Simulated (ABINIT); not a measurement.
# CsH (Pm-3m): one start, several treatments of the self-energy, part 2 of 3

How much does the gap of CsH (Pm-3m) depend on the approximation to the self-energy?

ABINIT 10.8.3.22 (patched build); LDA and many-body steps on it, plane waves. Known limits of the many-body steps: not at the basis limit; no spin-orbit coupling; coarse k mesh.

So far. Step 5 (G0W0, Hybertsen-Louie plasmon pole): Against G0W0 in ABINIT (4×4×4 mesh, 47 bands, screening to 122.5 eV, Godby-Needs plasmon pole), the gap moves by +0.181 eV. Step 6 (G0W0, von der Linden-Horsch plasmon pole): Against G0W0 in ABINIT (4×4×4 mesh, 47 bands, screening to 122.5 eV, Godby-Needs plasmon pole), the gap moves by +0.080 eV.

**7. G0W0, Engel-Farid plasmon pole**

Level of this step: G0W0 on LDA, plane waves, norm-conserving pseudopotentials (ABINIT).

run.abi reads:

```
acell 3*1.0 Angstrom
rprim 
  3.818408540000 0.000000000000 0.000000000000
  0.000000000000 3.818408540000 0.000000000000
  0.000000000000 0.000000000000 3.818408540000
ntypat 2
znucl 55 1
natom 2
typat 1 2
xred 
  0.000000000000 0.000000000000 0.000000000000
  0.500000000000 0.500000000000 0.500000000000
pp_dirpath "pseudos"
pseudos "Cs.upf, H.upf"
ecut 31
ngkpt 4 4 4
nshiftk 1
shiftk 0 0 0
kptopt 1
chksymbreak 0
istwfk *1
occopt 1
irdwfk 1
optdriver 4
nband 47
gwcalctyp 0
ecutsigx 31
symsigma 1
nkptgw 3
kptgw 
  0.5000000000 0.5000000000 0.5000000000
  0.5000000000 0.0000000000 0.0000000000
  0.0000000000 0.0000000000 0.0000000000
bdgw 
  2 8
  3 7
  2 7
ecuteps 4.5
irdscr 1
ppmodel 4
indata_prefix "in"
outdata_prefix "out"
tmpdata_prefix "tmp"
```

Started as:

```sh
$ abinit run.abi > log
```

The log of the run:

```text
.Version 10.8.3.22 of ABINIT. v10.8.2 released Aug 2026.

 Symmetries : space group Pm -3 m (#221); Bravais cP (primitive cubic)
[... echo of the input left out ...]
== DATASET  1 ==================================================================
-   mpi_nproc: 1, omp_nthreads: -1 (-1 if OMP is not activated)

--- !DatasetInfo
iteration_state: {dtset: 1, }
dimensions: {natom: 2, nkpt: 10, mband: 47, nsppol: 1, nspinor: 1, nspden: 1, mpw: 3136, }
cutoff_energies: {ecut:  31.0, pawecutdg:  -1.0, }
[...]
Band     E0 <VxcDFT>   SigX SigC(E0)      Z dSigC/dE  Sig(E)    E-E0       E
[...]
6   5.759  -8.498  -3.789  -3.433   0.825  -0.212  -7.445   1.052   6.811
        7   5.759  -8.498  -3.789  -3.433   0.825  -0.212  -7.445   1.052   6.811

== END DATASET(S) ==============================================================
================================================================================

 -outvars: echo values of variables after computation  --------
           etotal      0.0000000000E+00
            nband          47
             nkpt          10
          spgroup         221
 [... the other variables as echoed above ...]

 Calculation completed.
```

Wall time 6.2 s (1 MPI rank of Arm Neoverse V2, shared host); peak memory 0.22 GiB.

Numbers from this step:

- G0W0 gap on the points computed: 4.206 eV
- starting gap on the mesh: 2.297 eV
- k of the valence top: 0.5, 0.5, 0.5
- k of the conduction bottom: 0.5, 0, 0
- least direct G0W0 gap on the computed points: 4.358 eV

Against G0W0 in ABINIT (4×4×4 mesh, 47 bands, screening to 122.5 eV, Godby-Needs plasmon pole), the gap moves by −0.072 eV.

**8. One-shot SEX**

This step: one-shot SEX on LDA, plane waves, norm-conserving pseudopotentials.

run.abi: that of step 7 with these lines changed.

```diff
@@ -25,3 +25,3 @@
 nband 47
-gwcalctyp 0
+gwcalctyp 6
 ecutsigx 31
@@ -39,3 +39,2 @@
 irdscr 1
-ppmodel 4
 indata_prefix "in"
```

Started as:

```sh
$ abinit run.abi > log
```

The log of the run:

```text
.Version 10.8.3.22 of ABINIT. v10.8.2 released Aug 2026.

 Symmetries : space group Pm -3 m (#221); Bravais cP (primitive cubic)
[... echo of the input left out ...]
== DATASET  1 ==================================================================
-   mpi_nproc: 1, omp_nthreads: -1 (-1 if OMP is not activated)

--- !DatasetInfo
iteration_state: {dtset: 1, }
dimensions: {natom: 2, nkpt: 10, mband: 47, nsppol: 1, nspinor: 1, nspden: 1, mpw: 3136, }
cutoff_energies: {ecut:  31.0, pawecutdg:  -1.0, }
[...]
Band     E0 <VxcDFT>   SigX SigC(E0)      Z dSigC/dE  Sig(E)    E-E0       E
[...]
6   5.759  -8.498  -3.789   1.752   1.000   0.000  -2.037   6.461  12.220
        7   5.759  -8.498  -3.789   1.752   1.000   0.000  -2.037   6.461  12.220

== END DATASET(S) ==============================================================
================================================================================

 -outvars: echo values of variables after computation  --------
           etotal      0.0000000000E+00
            nband          47
             nkpt          10
          spgroup         221
 [... the other variables as echoed above ...]

 Calculation completed.
```

Run time: 2.5 s. Hardware: 1 MPI rank; peak memory 0.19 GiB.

Numbers from this step:

| Property | Result |
| --- | --- |
| quasiparticle gap on the points computed | 3.451 eV |
| starting gap on the mesh | 2.297 eV |
| k of the valence top | 0.5, 0.5, 0.5 |
| k of the conduction bottom | 0.5, 0, 0 |
| least direct quasiparticle gap on the computed points | 3.732 eV |

Against G0W0 in ABINIT (4×4×4 mesh, 47 bands, screening to 122.5 eV, Godby-Needs plasmon pole), the gap moves by −0.827 eV.

**9. One-shot COHSEX**

This step: one-shot COHSEX on LDA, plane waves, norm-conserving pseudopotentials.

run.abi: that of step 8 with these lines changed.

```diff
@@ -25,3 +25,3 @@
 nband 47
-gwcalctyp 6
+gwcalctyp 7
 ecutsigx 31
```

Started as:

```sh
$ abinit run.abi > log
```

The log of the run:

```text
.Version 10.8.3.22 of ABINIT. v10.8.2 released Aug 2026.

 Symmetries : space group Pm -3 m (#221); Bravais cP (primitive cubic)
[... echo of the input left out ...]
== DATASET  1 ==================================================================
-   mpi_nproc: 1, omp_nthreads: -1 (-1 if OMP is not activated)

--- !DatasetInfo
iteration_state: {dtset: 1, }
dimensions: {natom: 2, nkpt: 10, mband: 47, nsppol: 1, nspinor: 1, nspden: 1, mpw: 3136, }
cutoff_energies: {ecut:  31.0, pawecutdg:  -1.0, }
[...]
Band     E0 <VxcDFT>   SigX SigC(E0)      Z dSigC/dE  Sig(E)    E-E0       E
[...]
6   5.759  -8.498  -3.789  -4.599   1.000   0.000  -8.388   0.110   5.868
        7   5.759  -8.498  -3.789  -4.599   1.000   0.000  -8.388   0.110   5.868

== END DATASET(S) ==============================================================
================================================================================

 -outvars: echo values of variables after computation  --------
           etotal      0.0000000000E+00
            nband          47
             nkpt          10
          spgroup         221
 [... the other variables as echoed above ...]

 Calculation completed.
```

Wall time 2.6 s (1 MPI rank); peak memory 0.19 GiB.

This step gave:

| Property | Result |
| --- | --- |
| quasiparticle gap on the points computed | 5.195 eV |
| starting gap on the mesh | 2.297 eV |
| k of the valence top | 0.5, 0.5, 0.5 |
| k of the conduction bottom | 0.5, 0, 0 |
| least direct quasiparticle gap on the computed points | 5.41 eV |

Against G0W0 in ABINIT (4×4×4 mesh, 47 bands, screening to 122.5 eV, Godby-Needs plasmon pole), the gap moves by +0.917 eV.

**10. One-shot Hartree-Fock**

This step: one-shot Hartree-Fock on LDA, plane waves, norm-conserving pseudopotentials.

run.abi: that of step 9 with these lines changed.

```diff
@@ -24,4 +24,4 @@
 optdriver 4
-nband 47
-gwcalctyp 7
+nband 9
+gwcalctyp 5
 ecutsigx 31
@@ -37,4 +37,4 @@
   2 7
-ecuteps 4.5
-irdscr 1
+ixc_sigma 40
+fftgw 31
 indata_prefix "in"
```

Started as:

```sh
$ abinit run.abi > log
```

The log of the run:

```text
.Version 10.8.3.22 of ABINIT. v10.8.2 released Aug 2026.

 Symmetries : space group Pm -3 m (#221); Bravais cP (primitive cubic)
[... echo of the input left out ...]
== DATASET  1 ==================================================================
-   mpi_nproc: 1, omp_nthreads: -1 (-1 if OMP is not activated)

--- !DatasetInfo
iteration_state: {dtset: 1, }
dimensions: {natom: 2, nkpt: 10, mband: 9, nsppol: 1, nspinor: 1, nspden: 1, mpw: 3136, }
cutoff_energies: {ecut:  31.0, pawecutdg:  -1.0, }
[...]
Band     E0 <VxcDFT>   SigX SigC(E0)      Z dSigC/dE  Sig(E)    E-E0       E
[...]
6   5.759  -8.498  -3.789   0.000   1.000   0.000  -3.789   4.709  10.467
        7   5.759  -8.498  -3.789   0.000   1.000   0.000  -3.789   4.709  10.467

== END DATASET(S) ==============================================================
================================================================================

 -outvars: echo values of variables after computation  --------
           etotal      0.0000000000E+00
            nband           9
             nkpt          10
          spgroup         221
 [... the other variables as echoed above ...]

 Calculation completed.
```

Run time: 2.3 s. Hardware: 1 MPI rank; peak memory 0.16 GiB.

This step gave:

```
quasiparticle gap on the points computed              : 9.672 eV
starting gap on the mesh                              : 2.297 eV
k of the valence top                                  : 0.5, 0.5, 0.5
k of the conduction bottom                            : 0.5, 0, 0
least direct quasiparticle gap on the computed points : 9.675 eV
```

Against G0W0 in ABINIT (4×4×4 mesh, 47 bands, screening to 122.5 eV, Godby-Needs plasmon pole), the gap moves by +5.394 eV.

**11. Screening, 4×4×4 mesh, 47 bands, screening to 122.5 eV**

This step: RPA screening on LDA, plane waves, norm-conserving pseudopotentials.

run.abi: that of step 10 with these lines changed.

```diff
@@ -23,18 +23,14 @@
 irdwfk 1
-optdriver 4
-nband 9
-gwcalctyp 5
-ecutsigx 31
-symsigma 1
-nkptgw 3
-kptgw 
-  0.5000000000 0.5000000000 0.5000000000
-  0.5000000000 0.0000000000 0.0000000000
-  0.0000000000 0.0000000000 0.0000000000
-bdgw 
-  2 8
-  3 7
-  2 7
-ixc_sigma 40
-fftgw 31
+optdriver 3
+nband 47
+ecuteps 4.5
+inclvkb 2
+awtr 1
+symchi 1
+gwcalctyp 2
+nfreqre 16
+freqremax 40 eV
+nfreqim 8
+spmeth 1
+nomegasf 120
 indata_prefix "in"
```

Started as:

```sh
$ abinit run.abi > log
```

The log of the run:

```text
.Version 10.8.3.22 of ABINIT. v10.8.2 released Aug 2026.

 Symmetries : space group Pm -3 m (#221); Bravais cP (primitive cubic)
[... echo of the input left out ...]
== DATASET  1 ==================================================================
-   mpi_nproc: 1, omp_nthreads: -1 (-1 if OMP is not activated)

--- !DatasetInfo
iteration_state: {dtset: 1, }
dimensions: {natom: 2, nkpt: 10, mband: 47, nsppol: 1, nspinor: 1, nspden: 1, mpw: 3136, }
cutoff_energies: {ecut:  31.0, pawecutdg:  -1.0, }
electrons: {nelect:   1.00000000E+01, charge:   0.00000000E+00, occopt:   1.00000000E+00, tsmear:   1.00000000E-02, }

 SCREENING: Calculation of the susceptibility and dielectric matrices

 Based on a program developped by R.W. Godby, V. Olevano, G. Onida, and L. Reining.
 Incorporated in ABINIT by V. Olevano, G.-M. Rignanese, and M. Torrent.
.Using double precision arithmetic ; gwpc =  8

[... cell and pseudopotentials left out ...]
--------------------------------------------------------------------------------

 ==== K-mesh for the wavefunctions ====
 Number of points in the irreducible wedge :    10
[... list of points left out ...]
 Together with 48 symmetry operations and time-reversal symmetry
 yields    64 points in the full Brillouin Zone.

 ==== Q-mesh for the screening function ====
 Number of points in the irreducible wedge :    10
[... list of points left out ...]
 Together with 48 symmetry operations and time-reversal symmetry
 yields    64 points in the full Brillouin Zone.

 setmesh: FFT mesh size selected  =    25x   25x   25
          total number of points  =        15625

 vcoul_init : cutoff-mode = AUXILIARY_FUNCTION
 q-points for optical limit:   1
     1)      0.000010    0.000020    0.000030

- screening: taking advantage of time-reversal symmetry
- Maximum band index for partially occupied states nbvw = 5
- Remaining bands to be divided among processors   nbcw = 42
- Number of bands treated by each node ~42

 Number of electrons calculated from density =   10.0000; Expected =   10.0000
 average of density, n =  0.026617
 r_s =    2.0777
 omega_plasma =   15.7374 [eV]

 calculating chi0 at frequencies [eV] :
  1    0.000000E+00    0.000000E+00
  2    2.666667E+00    0.000000E+00
  3    5.333333E+00    0.000000E+00
[...]
23    0.000000E+00    4.008049E+01
 24    0.000000E+00    5.643376E+01

--------------------------------------------------------------------------------
  q-point number  1        q = ( 0.000000, 0.000000, 0.000000) [r.l.u.]
--------------------------------------------------------------------------------
[... chi0 elements left out ...]
  [... further frequencies ...]

 No. of calculated frequencies >  15, stop printing
 For q-point:  0.000010 0.000020 0.000030
  dielectric constant =   3.8457
  dielectric constant without local fields =   4.3713

  Average fulfillment of the sum rule on Im[epsilon] for q-point    1 :     72.60  [%]
[... wings left out ...]
  q-point number  2        q = ( 0.250000, 0.000000, 0.000000) [r.l.u.]
--------------------------------------------------------------------------------
[... chi0 elements left out ...]
  [... further frequencies ...]

 No. of calculated frequencies >  15, stop printing
  Average fulfillment of the sum rule on Im[epsilon] for q-point    2 :     96.11  [%]

 [... 8 further q-points ...]
```

The job ended after 23 s (1 MPI rank; peak memory 0.28 GiB).

Numbers from this step:

- ε∞ with local fields, on this mesh, along the program's q direction: 3.846
- the same without local fields: 4.371
- plasma frequency: 15.74 eV
- plane waves in the screening matrix: 171

**12. G0W0, contour deformation**

This step: G0W0 on LDA, plane waves, norm-conserving pseudopotentials.

run.abi: that of step 11 with these lines changed.

```diff
@@ -23,14 +23,18 @@
 irdwfk 1
-optdriver 3
+optdriver 4
 nband 47
+gwcalctyp 2
+ecutsigx 31
+symsigma 1
+nkptgw 3
+kptgw 
+  0.5000000000 0.5000000000 0.5000000000
+  0.5000000000 0.0000000000 0.0000000000
+  0.0000000000 0.0000000000 0.0000000000
+bdgw 
+  2 8
+  3 7
+  2 7
 ecuteps 4.5
-inclvkb 2
-awtr 1
-symchi 1
-gwcalctyp 2
-nfreqre 16
-freqremax 40 eV
-nfreqim 8
-spmeth 1
-nomegasf 120
+irdscr 1
 indata_prefix "in"
```

Started as:

```sh
$ abinit run.abi > log
```

The log of the run:

```text
.Version 10.8.3.22 of ABINIT. v10.8.2 released Aug 2026.

 Symmetries : space group Pm -3 m (#221); Bravais cP (primitive cubic)
[... echo of the input left out ...]
== DATASET  1 ==================================================================
-   mpi_nproc: 1, omp_nthreads: -1 (-1 if OMP is not activated)

--- !DatasetInfo
iteration_state: {dtset: 1, }
dimensions: {natom: 2, nkpt: 10, mband: 47, nsppol: 1, nspinor: 1, nspden: 1, mpw: 3136, }
cutoff_energies: {ecut:  31.0, pawecutdg:  -1.0, }
[...]
Band     E0 <VxcDFT>   SigX SigC(E0)      Z dSigC/dE  Sig(E)    E-E0       E
[...]
7   5.759  -8.498  -3.789  -3.344   0.783  -0.277  -7.429   1.069   6.828
        7   0.000   0.000   0.000   0.001   0.000   0.000   0.001   0.001   0.001

== END DATASET(S) ==============================================================
================================================================================

 -outvars: echo values of variables after computation  --------
           etotal      0.0000000000E+00
            nband          47
             nkpt          10
          spgroup         221
 [... the other variables as echoed above ...]

 Calculation completed.
```

It took 9 s on 1 MPI rank; peak memory 0.33 GiB.

This step gave:

```
G0W0 gap on the points computed              : 4.114 eV
starting gap on the mesh                     : 2.297 eV
k of the valence top                         : 0.5, 0.5, 0.5
k of the conduction bottom                   : 0.5, 0, 0
least direct G0W0 gap on the computed points : 4.268 eV
```

Against G0W0 in ABINIT (4×4×4 mesh, 47 bands, screening to 122.5 eV, Godby-Needs plasmon pole), the gap moves by −0.164 eV.

(Continued in part 3 of 3.)

[Paths, hosts, dates, memory and timing lines, banners, echoed tables and standing remarks are left out of the program output.]

[Logs are printed without paths, hosts, clocks, repeated set-up lines and the standing remarks that a program may print on its own settings, such as how far it seeks lower states.]

[Runs of the session that timed out or met a known fault of the program may be left out.]

[Hosts, paths, dates, database ids (printed as entryN), source tags and the programs' standing remarks are cut or masked in the printed files.]

[G0W0 gaps are taken among the corrected bands and points alone; a level outside them can change the order at an edge.]

[Where the unnamed code stands beside ABINIT at settings called matched, ABINIT's density can come from a denser mesh and the files from another edition; pairs whose starting gaps differed by over 0.03 eV were left out, so agreement reads better than it is.]
